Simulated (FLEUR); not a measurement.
Computed results, one entry a study.

**Magnetic state of CrSe2 from several starts**

It takes space group P-3m1 (No. 164, trigonal). Conventional cell: a = 3.528 Å, b = 3.528 Å, c = 5.773 Å, α = 90.00°, β = 90.00°, γ = 120.00°. Nearest to Cr lie 6 Se at 2.49 Å. Nearest to Se lie 3 Cr at 2.49 Å. Farther neighbours and most contacts between anions are not listed.

```xyz
3
Lattice="3.5281 0.0000 0.0000 -1.7640 3.0554 0.0000 0.0000 0.0000 5.7730" Properties=species:S:1:pos:R:3 pbc="T T T"
Cr    0.0000    0.0000    0.0000
Se    1.7640    1.0185    4.3462
Se    0.0000    2.0369    1.4268
```

```yaml
method: PBEsol with U = 4.4 eV, J = 0.9 eV on Cr d; all-electron FLAPW, Dirac cores, scalar-relativistic bands
program: FLEUR MaX-R8.1
settings_of_one_run: kmax 3.6 1/bohr, gmax 10.8 1/bohr, muffin tin radii Cr: 2.29, Se: 2.29 bohr, lmax Cr: [8, 6], Se: [8, 6], hist occupations, smearing width 0.03 eV, mixer Anderson, mixing 0.05, max iterations 130, stop 0.0001 me/bohr³, collinear spin, 8×8×4 k-mesh, double counting FLL, mesh matched on, starting moments 3 0 0 μB
cost: 3 runs, 5.7 min in all on 4 MPI ranks of Intel Xeon Platinum 8375C at 2.90GHz (Ice Lake), shared host (the runs of this entry)
notes: The run is spin-polarised, with a total moment of 2.63 μB a cell. Only 3 starts were tried; other patterns of signs, canted and longer-period orders were not.
lowest_state_found: ferromagnetic (initial ferro +)
largest_site_spin_moment: 2.91 μB
next_finished_state: antiferromagnetic, 9.26 meV a seeded atom higher
```

The lowest state found is ferromagnetic, reached from the start ferro +, with moments up to 2.91 μB. The next finished state costs 9.3 meV a seeded atom.

[Logs and program files are shortened in this print: banners, set-up blocks, solver, clock and traceback lines can be left out without a mark of their own.]

[Logs are printed without paths, hosts, clocks, repeated set-up lines and the standing remarks that a program may print on its own settings, such as how far it seeks lower states.]

[Hosts, paths, dates, database ids (printed as entryN), source tags and the programs' standing remarks are cut or masked in the printed files.]

[Where a cell is said to come from a database of computed structures, the database is the Materials Project.]
